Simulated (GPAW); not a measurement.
Two runs on TiO2 (Anatase).

```xyz
6
Lattice="-1.8921 1.8921 4.7573 1.8921 -1.8921 4.7573 1.8921 1.8921 -4.7573" Properties=species:S:1:pos:R:3 pbc="T T T"
Ti    0.0000    0.0000    0.0000
Ti    0.0000    1.8921    2.3786
O     0.0000    0.0000    1.9800
O     0.0000    1.8921    4.3586
O     0.0000    1.8921    0.3987
O     0.0000    0.0000    7.5346
```

The cell and positions come from the Crystallography Open Database and are kept as given unless a step says otherwise.

The first (GPAW, G0W0 on LDA, PAW, 4×4×4 mesh, 39 bands, screening to 40 eV, Godby-Needs plasmon pole) moved the gap on the mesh from 2.07 eV to 4.44 eV.

Question: What gap does the second give (GPAW, G0W0 on LDA, PAW, 4×4×4 mesh, 39 bands, screening to 40 eV, multipole)?

4.40 eV, that is −0.04 eV from the first. These two treatments agree here; that need not hold for other pole counts or grids.

These stock PAW sets were not made for GW.

In the G0W0 run levels were corrected at 3 k points alone, so a gap called «on the mesh» is the least over those, and an edge elsewhere would be missed.

Measured cost of this study's runs, whether or not they are used above (GPAW, LDA, TiO2, 6 atoms, k-mesh 4×4×4, cutoff 600 eV), all on 4 MPI ranks of Arm Neoverse V2, shared host:

| run | bands | screening cutoff | frequencies | wall time |
| --- | --- | --- | --- | --- |
| states at fixed density | 49 | – | – | 13 s |
| G0W0 | 39 | 40 eV | plasmon pole | 30 s |
| G0W0 | 39 | 40 eV | – | 32 s |

Each time is that of one step. Some steps read the files of earlier runs, which need not all be listed here.

[Paths, hosts, dates, memory and timing lines, banners, echoed tables and standing remarks are left out of the program output.]

[Logs are printed without paths, hosts, clocks, repeated set-up lines and the standing remarks that a program may print on its own settings, such as how far it seeks lower states.]

[Runs of the session that timed out or met a known fault of the program may be left out.]

[Hosts, paths, dates, database ids (printed as entryN), source tags and the programs' standing remarks are cut or masked in the printed files.]
